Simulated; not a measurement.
# MgF2 (P4_2/mnm): V_F-Ga_Mg, q = −1, part 2 of 2

One charge state (−1) of a complex in MgF2 (P4_2/mnm), run in a cell of 72 host atoms with 1 site emptied and Ga put on another atom's site.

Plane-wave PAW DFT, PBEsol; relaxation and single points of a defect supercell at fixed charge in a uniform background.

So far: The starting structure; Geometry, PBEsol.

In doubt: warnings of the run leave room for a lower electronic state (step 2), so energies may not be the lowest and differences between runs may mislead.

## Step 2: Geometry, PBEsol (continued)

Level of this step: plane-wave PAW DFT, PBEsol; relaxation of all atoms of a defect supercell at fixed charge in a uniform background; PAW set soft_1.

Step by step:

```csv
step,energy less that of the first step (eV),largest force component (eV/Å)
1,0.0000,2.2704
2,-1.2627,1.8048
3,-2.6182,0.7774
4,-3.0000,0.3729
5,-3.0438,0.3056
6,-3.0971,0.1024
7,-3.1066,0.0377
8,-3.1077,0.0074
```

The atoms that moved most (Å, from the sites as typed, ahead of the random displacement, the mean shift of all atoms taken out):

```csv
atom,dx,dy,dz,length
Ga25,0.455,-0.455,0.000,0.644
F32,0.108,0.066,0.237,0.269
F34,-0.066,-0.108,0.236,0.268
F27,0.110,0.064,-0.236,0.268
F28,-0.065,-0.108,-0.234,0.266
F29,-0.076,0.077,0.000,0.109
F71,0.067,0.066,0.026,0.098
F18,-0.066,-0.067,0.027,0.098
```

The largest force component ends at 0.0074 eV/Å, within the tolerance of 0.02 eV/Å. The energy fell by 3.11 eV, counted from the randomly displaced start.

Neighbours of the ideal centre at the end:

```csv
atom,distance (Å)
Ga25,0.348
F27,2.453
F28,2.455
F32,2.462
F34,2.463
Mg61,2.736
Mg67,2.740
F29,3.091
```

## Step 3: Single point

Defect states can disperse in a cell of this size, so the energy is taken again at a 2×2×2 shifted mesh, on the relaxed structure. This run also reports how far each state near the gap is spread, and the spin density at the nuclei.

The sampling is now a 2×2×2 shifted mesh.

qm1_M1.point/input.yaml

```yaml
crystal:
  checkpoint: "../qm1_M1.relax.run"
  host: checkpoint
total_charge: -1
basis:
  ecutwfc: 420
  xc_grid: 2
hamiltonian:
  xc: pbesol
  pseudopotentials: { kind: paw, paw: { folder: soft_1 }, xc_functional: pbe }
kpoints:
  mp_grid: { grid: [2, 2, 2], shift: [0.5, 0.5, 0.5] }
magnetization:
  spin_polarized: true
  initial_magnetization: 1
  spin_locking: { lock_magnetization: hard }
scf:
  occupations: { method: fermi_dirac, width: 0.01 }
  max_iter: 100
output:
  forces: true
  eigenvalues: true
  charged_corrections:
    epsilon: [2.03, 2.03, 2.06]
    static_epsilon: [5.73, 5.73, 4.84]
    defect_position: [0.325866, 0.674134, 0.5]
  eigenstates: { localisation: true }
  populations: true
  efg: {}
  band_densities: [{ bands: [v1, v1] }, { bands: [c1, c1] }]
  write_density: true
  write_potential: true
  volumetric_format: npy
checkpoint:
  read: "../qm1_M1.relax.run"
  write: "../qm1_M1.point.run"
  compress: false
  write_wavefunctions: false
  write_every: 100000
```

Launch:

```console
dft run input.yaml --threads 4 --pin off --max-ram 15073MiB --backend cpu --events-out ev --progress --plain --runs-dir out
```

Numbers of over 12 decimals in the logs are rounded to 6 here.

Log:

```text
[...]
crystal.checkpoint: the structure is that of <dir>, a `relax` run, at its step 8: its result, under pbesol at a charge of -1 e; 71 atoms read, 0 with a starting moment; crystal.structure_sha256 for this input is
[...]
Crystal: 71 atoms, lattice volume = 791.292 Å³
Basis set: ecut = 420 eV, 15483 PW (Γ), exchange–correlation on 128×128×128 points (8 copies of the dense FFT grid, shifted against one another)
Bands: 358, of which v1, the nominal top of the filled ones, is band 287 counted from 1 (286 counted from 0)
Symmetry: 1 space group operations
[...]
k-points: 4 of 8 (time reversal used)
[...]
Stability of the state it starts from, as read at its close in the collinear treatment: not read negative (Ritz values of 1 − χ₀K, real part plus size of imaginary part, from 1.1 to 1.3, by its mixing steps under no symmetry); [...]
Starting moments: Σ|m| = 1 μB on 71 of 71 sites; this step starts from the density that it was given
[...]
iter 1 solved again at ethr=9.48e-8 eV; its pass at ethr=3.10e-3 eV (dr2=5.43e-4 eV) is discarded
[...]
SCF iter   6: F=-85446.564868 eV  HF=-85446.564868 eV  |F-HF|=1.36e-8  |Δ(HF+E_count)|=   1.09e-9  Δρ=8.62e-7 (↑8.11e-7 ↓8.62e-7)  dr2=1.56e-8  dr2_m=3.02e-10  M=1.000 μB ∫|m|=1.077 μB  ethr=1.75e-11  ⟨swp⟩=11.1  Hψ=17951  notcnv=0
SCF 1 converged in 6 iterations: F = -85446.564868 eV  dr2 = 1.56e-8
[...]
SCF converged after 6 iterations
[...]
Magnetization: 1.0000 μB (287.0000 up, 286.0000 down)
Absolute magnetization: 1.0580 μB (∫|ρ↑−ρ↓|, with the PAW one-centre terms)
[...]
Per-site moments (μB) at R_I (Å): [(0.000369999, 0.816142), (7.050170171852164e-5, 0.816059), (0.000204946, 0.821578), [... 68 left out ...]
Free energy (F): -85446.564868 eV
[...]
Internal energy: -85446.564868 eV  (E = F + TS)
E sigma→0 (E₀):  -85446.564868 eV
Fermi energy:    8.861680 (↑ 9.044632, ↓ 7.024062) eV
[...]
--- Forces (eV/Å), atoms counted from 1 ---
  atom   1  Mg     0.00193510     0.00034050    -0.00176314
  atom   2  Mg    -0.00585112     0.00829867     0.00070070
  [... 16 atoms left out ...]
  atom  19  Mg     0.00059313     0.00400313    -0.00653407
  [... 2 atoms left out ...]
  atom  22  F     -0.00174297     0.00038145     0.00367953
  [... 2 atoms left out ...]
  atom  25  Ga    -0.00090984     0.00293832     0.00241968
  [... 1 atom left out ...]
  atom  27  F     -0.00629897    -0.00321621     0.00921536
  atom  28  F      0.00185967     0.00081937     0.00687443
  atom  29  F      0.01823089    -0.01977419     0.00044781
  [... 2 atoms left out ...]
  atom  32  F     -0.00253190    -0.00455232    -0.01231320
  [... 1 atom left out ...]
  atom  34  F      0.00243192     0.00228957    -0.01139277
  [... 26 atoms left out ...]
  atom  61  Mg     0.01046108    -0.01290865    -0.01026532
  [... 5 atoms left out ...]
  atom  67  Mg     0.00928762    -0.01221470     0.01032058
  [... 4 atoms left out ...]
  max |Σ_I F_I| component: 2.84e-5 eV/Å
--- PAW observables at the nuclei: V_zz in 10²¹ V/m², potentials from the cell's mean, atoms counted from 1 ---
  [... 36 lines on atoms farther from the defect left out ...]
  atom  19  Mg V_zz =    +0.622565   η = 0.2727   by run symmetry: allowed
            electrostatic potential = -1100.533470 V   contact ρ = 7790.771743 e/Å³   contact ρ_s (e/Å³): all electrons +0.018631, valence +0.018519
  [... 4 lines on atoms farther from the defect left out ...]
  atom  22  F  V_zz =    -5.066502   η = 0.1927   by run symmetry: allowed
[...]
atom  25  Ga V_zz =   -16.096512   η = 0.1321   by run symmetry: allowed
[...]
atom  27  F  V_zz =    -4.690111   η = 0.9274   by run symmetry: allowed
[...]
atom  28  F  V_zz =    -4.688777   η = 0.9246   by run symmetry: allowed
[...]
atom  29  F  V_zz =    +3.372343   η = 0.9409   by run symmetry: allowed
[...]
atom  32  F  V_zz =    -4.672020   η = 0.9379   by run symmetry: allowed
[...]
atom  34  F  V_zz =    -4.675195   η = 0.9339   by run symmetry: allowed
[...]
atom  61  Mg V_zz =    +0.927320   η = 0.1643   by run symmetry: allowed
[...]
atom  67  Mg V_zz =    +0.932122   η = 0.1602   by run symmetry: allowed
[...]
F Makov-Payne    = n/a  (the rows are of the electrons' constant alone; dft place-levels tells what screens the charge)
[...]
--- Band table (eV; the first three rows and the last of 8) ---
[...]
[... further k-points left out ...]
--- Löwdin populations: 71 sites ---
  site symbol       q [e]    m [muB]
     0     Mg      8.3470     0.0008
     1     Mg      8.3468     0.0004
  [... 16 atoms left out ...]
    18     Mg      8.3463     0.0012
  [... 2 atoms left out ...]
    21      F      7.7751     0.0036
  [... 2 atoms left out ...]
    24     Ga     13.1054     0.5760
  [... 1 atom left out ...]
    26      F      7.7029     0.0135
    27      F      7.7028     0.0135
    28      F      7.7500     0.0197
  [... 2 atoms left out ...]
    31      F      7.7034     0.0136
  [... 1 atom left out ...]
    33      F      7.7034     0.0135
  [... 26 atoms left out ...]
    60     Mg      8.4388     0.0826
  [... 5 atoms left out ...]
    66     Mg      8.4385     0.0823
  [... 4 atoms left out ...]
  spilling = 0.004404 (of n_electrons = 573.000000)
--- Band densities, each state counted as filled ---
  window                                       electrons  max residual (eV)  cut levels
  bands: [v1, v1]                    1.000000 + 1.000000             2.3e-4           0
  bands: [c1, c1]                    1.000000 + 1.000000             1.4e-4           0
```

It took 2.5 min on 4 threads of Arm Neoverse V2, shared host; peak memory 5.4 GiB.

In the SCF lines HF is the Harris–Foulkes energy and dr2 the Hartree energy of the density residual, in eV; the loop may stop once dr2 is under the threshold and the program's other checks hold. Hψ counts applications of the Hamiltonian.

Under PBEsol at a 2×2×2 shifted mesh the largest force component on this structure is 0.02 eV/Å.

From eigenstates.tsv, first k-point; energies on the run's zero. The participation number counts the atoms that a state is spread over, of 71; bands count from 0.

```csv
spin,band,energy (eV),occupation,participation,largest share on,share
down,280,2.041,1.00,8.0,F28,0.23
down,281,2.087,1.00,9.3,F27,0.20
down,282,2.129,1.00,13.8,F34,0.14
down,283,2.303,1.00,3.1,F29,0.55
down,284,2.521,1.00,1.7,F29,0.77
down,285,4.782,1.00,3.6,Ga25,0.50
down,286,9.348,0.00,7.4,Ga25,0.31
down,287,9.693,0.00,51.9,Ga25,0.08
down,288,10.240,0.00,12.2,Ga25,0.24
down,289,10.723,0.00,9.1,Ga25,0.30
down,290,11.150,0.00,51.4,Ga25,0.05
up,281,2.065,1.00,9.3,F27,0.19
up,282,2.113,1.00,15.5,F34,0.13
up,283,2.255,1.00,3.6,F29,0.51
up,284,2.501,1.00,1.7,F29,0.77
up,285,4.490,1.00,4.1,Ga25,0.46
up,286,8.463,1.00,5.9,Ga25,0.36
up,287,9.625,0.00,44.8,Ga25,0.10
up,288,10.056,0.00,10.3,Ga25,0.26
up,289,10.537,0.00,10.2,Ga25,0.29
up,290,11.075,0.00,54.5,Ga25,0.03
up,291,11.256,0.00,52.1,F6,0.04
```

Under PBEsol at the first k-point of a 2×2×2 shifted mesh, the highest filled state is spin up, spread over 6 of 71 atoms, and the lowest empty one, 0.88 eV above it, is spin down, spread over 7 of 71 atoms.

Valence electrons by atom (Löwdin), nearest atoms first, with the excess over far atoms of the same element, which can also hold differences between inequivalent host sites (the log counts sites from 0):

```csv
atom,distance from the centre (Å),electrons,excess
Ga25,0.35,13.105,-
F27,2.45,7.703,-0.075
F28,2.45,7.703,-0.075
F32,2.46,7.703,-0.075
F34,2.46,7.703,-0.075
Mg61,2.74,8.439,0.092
Mg67,2.74,8.438,0.091
F29,3.09,7.750,-0.028
```

The largest moments in the atoms' spheres: Ga25 0.16, Mg61 0.02, Mg67 0.02, F29 0.02, F47 0.02, F32 0.02 μB.

Isotropic hyperfine couplings from the contact spin densities (Fermi contact term with core polarisation, no dipolar part), the largest:

```csv
atom,isotope,distance from the centre (Å),contact spin density (e/Å³),A (MHz)
Ga25,69Ga,0.35,15.7,2499.7
F47,19F,3.60,0.851,530.3
F29,19F,3.09,0.654,408.0
F32,19F,2.46,0.355,221.4
F34,19F,2.46,0.354,220.9
F28,19F,2.45,0.353,219.9
F27,19F,2.45,0.352,219.6
F9,19F,3.40,0.306,190.7
F64,19F,3.40,0.305,190.4
F15,19F,3.40,0.305,190.0
```

Spin density in the ab plane at fractional z = 0.500, through the centre, with atoms of Mg and F and Ga within 0.45 Å of it.

Values in e/Å³, 13 rows by 16 columns, each cell a mean:
```
 0.00  0.01  0.01  0.00  0.00  0.00  0.00  0.00  0.00  0.00  0.00  0.00  0.00  0.00  0.00  0.00
 0.00  0.04  0.02  0.01  0.03  0.02  0.01  0.00  0.00  0.00  0.00  0.00  0.00  0.00  0.00  0.00
 0.00  0.00  0.02  0.08  0.11  0.06  0.01  0.00  0.00  0.00  0.00  0.00  0.00  0.00  0.00  0.00
 0.00  0.01  0.04  0.11 -0.01 -0.02  0.00  0.00  0.01  0.00  0.00  0.00  0.00  0.00  0.00  0.00
 0.00  0.00  0.02  0.04  0.00  0.00  0.02  0.03  0.03  0.01  0.00  0.00  0.00  0.00  0.00  0.00
 0.00  0.00  0.00  0.00  0.00  0.02  0.06  0.07  0.05  0.02  0.00  0.00  0.00  0.00  0.00  0.00
 0.00  0.00  0.00  0.00  0.00  0.02  0.04  0.05  0.02  0.01  0.00  0.00  0.00  0.00  0.00  0.00
 0.00  0.00  0.00  0.00  0.00  0.01  0.01  0.01  0.01  0.06  0.00  0.00  0.00  0.00  0.00  0.00
 0.00  0.00  0.00  0.00  0.00  0.00  0.00  0.00  0.00  0.00  0.00  0.00  0.00  0.00  0.00  0.00
 0.00  0.00  0.00  0.00  0.00  0.00  0.00  0.00  0.00  0.00  0.00  0.00  0.00  0.00  0.00  0.00
 0.00  0.00  0.00  0.00  0.00  0.00  0.00  0.00  0.00  0.00  0.00  0.00  0.00  0.00  0.00  0.00
 0.00  0.00  0.00  0.00  0.00  0.00  0.00  0.00  0.00  0.00  0.00  0.00  0.00  0.00  0.00  0.00
 0.00  0.00  0.00  0.00  0.00  0.00  0.00  0.00  0.00  0.00  0.00  0.00  0.00  0.00  0.00  0.00
```
Columns run along a (9.3 Å), rows up along b (9.3 Å). Atoms in or near the plane, at fractional coordinates: Mg at (0.25, 0.25), F at (0.40, 0.10), F at (0.10, 0.40), Ga at (0.30, 0.70), F at (0.09, 0.91), Mg at (0.75, 0.25), F at (0.90, 0.10), F at (0.60, 0.40), Mg at (0.75, 0.75), F at (0.90, 0.60), F at (0.60, 0.90).

Valence density in the ab plane at fractional z = 0.500, through the centre, with atoms of Mg and F and Ga within 0.45 Å of it. It is the smooth field of the valence electrons, not physical close to the nuclei.

Ten steps, logarithmic in the rise over the least value, from '0' (0 e/Å³) to '9' (25 e/Å³), each cell a mean:
```
24542000000001344200000000
36874100000002577410000001
36773100000002587410000000
13442000000001355311000000
01110011110000111146620000
00000135531000000179940000
00000259962000000168831000
00000159962100000013312321
00000125531100000000025763
10000011111100000000036874
10000000000000000000025653
01110000000000111000012321
13442000000001344200000000
25774100000002577410000000
26874100000002587520000000
14553110000001355311100000
01221465200000122146620000
00001798400000000179940000
00001688411000000168831100
00000133123310000013313431
10000000257641000000125763
10000000268741000000036874
10000000146531000000024653
11110000012210111000001221
```
Columns run along a (9.3 Å), rows up along b (9.3 Å). Atoms in or near the plane, at fractional coordinates: Mg at (0.25, 0.25), F at (0.40, 0.10), F at (0.10, 0.40), Ga at (0.30, 0.70), F at (0.09, 0.91), Mg at (0.75, 0.25), F at (0.90, 0.10), F at (0.60, 0.40), Mg at (0.75, 0.75), F at (0.90, 0.60), F at (0.60, 0.90).

Electrostatic potential energy in the ab plane at fractional z = 0.500, through the centre, with atoms of Mg and F and Ga within 0.45 Å of it. With pseudopotentials it is smooth inside the atoms' cores, unlike the true potential.

Ten even steps from '_' (-45 eV) to '@' (12 eV), each cell a mean:
```
@@**==**@@@@@@@@@@@@@@@@@@@@%%++**@@@@@@@@@@@@@@@@@@
%%::__::##@@@@@@@@@@@@@@@@%%==__..++@@@@@@@@@@@@@@@@
%%--..::##@@@@@@@@@@@@@@@@%%==__..++%%%%%%@@@@@@@@@@
@@%%**##@@@@@@@@@@@@@@@@@@@@##==++########%%%%@@@@@@
@@@@@@@@@@@@%%####%%@@@@@@@@@@@@%%##--__..++%%@@@@@@
@@@@@@@@@@%%%%@@@@%%##@@@@@@@@@@%%**______::##@@@@@@
@@@@@@@@@@##@@@@@@@@##@@@@@@@@@@%%**..____==%%@@@@@@
@@@@@@@@@@##@@@@@@@@##@@@@@@@@@@@@%%**====##%%##%%@@
@@@@@@@@@@%%##%%@@%%%%@@@@@@@@@@@@@@%%%%%%%%==::--%%
@@@@@@@@@@@@%%%%%%%%@@@@@@@@@@@@@@@@@@@@@@%%::__..**
@@@@@@@@@@@@@@@@@@@@@@@@@@@@@@@@@@@@@@@@@@@@++::--##
@@@@@@@@@@@@@@@@@@@@@@@@@@@@@@@@@@@@@@@@@@@@@@%%%%@@
@@##****@@@@@@@@@@@@@@@@@@@@%%****@@@@@@@@@@@@@@@@@@
%%--..::**@@@@@@@@@@@@@@@@%%==....**@@@@@@@@@@@@@@@@
%%--__..++@@@@@@@@@@@@@@@@%%==__..++%%%%%%@@@@@@@@@@
@@##====########%%%%@@@@@@@@##====########%%%%@@@@@@
@@@@@@%%##--..::++%%@@@@@@@@@@@@%%##--....**%%@@@@@@
@@@@@@%%**______--##@@@@@@@@@@@@%%**______::##@@@@@@
@@@@@@%%**..____==%%@@@@@@@@@@@@%%**..____==%%@@@@@@
@@@@@@@@%%**--==##%%##%%@@@@@@@@@@%%**--==######%%@@
@@@@@@@@@@%%%%%%%%==..::##@@@@@@@@@@%%%%%%%%--..::##
@@@@@@@@@@@@@@@@%%--__..++@@@@@@@@@@@@@@@@##::__..**
@@@@@@@@@@@@@@@@@@**----##@@@@@@@@@@@@@@@@@@++--==%%
@@@@@@@@@@@@@@@@@@@@@@@@@@@@@@@@@@@@@@@@@@@@@@@@@@@@
```
Columns run along a (9.3 Å; values clipped at the 3rd and 97th percentile), rows up along b (9.3 Å). Atoms in or near the plane, at fractional coordinates: Mg at (0.25, 0.25), F at (0.40, 0.10), F at (0.10, 0.40), Ga at (0.30, 0.70), F at (0.09, 0.91), Mg at (0.75, 0.25), F at (0.90, 0.10), F at (0.60, 0.40), Mg at (0.75, 0.75), F at (0.90, 0.60), F at (0.60, 0.90).

## Step 4: Outcome

```json
{
  "charge": "−1",
  "total moment": "1.00 μB, locked in the input",
  "energy gained in the first finished relaxation of this state as set up": "3.11 eV, from the randomly displaced start",
  "largest displacement from the ideal sites": "0.64 Å",
  "atoms nearest to the centre": "Ga 0.35, F 2.45, F 2.45, F 2.46, F 2.46, Mg 2.74, Mg 2.74 Å",
  "highest filled state at the first k-point": "spin up, spread over 6 of 71 atoms",
  "lowest empty state at the first k-point": "0.88 eV above it, spin down, spread over 7 of 71 atoms",
  "largest contact hyperfine coupling": "2500 MHz (69Ga, Ga25)"
}
```

**Reading.** At charge −1 the cell relaxes by 3.11 eV from its start (a figure that depends in part on that start) in its first finished relaxation; after the last one (PBEsol) atoms stand up to 0.64 Å from the ideal sites; at the first k-point the highest filled state is spread over 6 of 71 atoms and the lowest empty one lies 0.88 eV above it. place-levels (PBEsol) holds charge −1 at 1 μB, and puts (0/−1) at 6.90 eV above the valence top, with a gap of 6.89 eV. The energy fell by 3.108 eV from the randomly displaced start; against the sites as typed, Ga25 ends farthest off, by 0.64 Å, once the mean shift is taken out. Against a neutral run at the same places, place-levels reads the difference in charge as narrow (1.37 Å where it is widest against the cell, wide from 1.61 Å); the carrier so read can be that of either run. Limits: PBEsol makes the gap too small and tends to spread out bound carriers.

[Logs are printed without paths, hosts, clocks, repeated set-up lines and the standing remarks that a program may print on its own settings, such as how far it seeks lower states.]

[Hosts, paths, dates, database ids (printed as entryN), source tags and the programs' standing remarks are cut or masked in the printed files.]

[A defect's name tells the site on which it was built; relaxed atoms can leave that site.]

[For some hosts the program warned that the k-mesh of the response run may be too coarse for force constants and the static dielectric constant; such warnings are not shown here.]
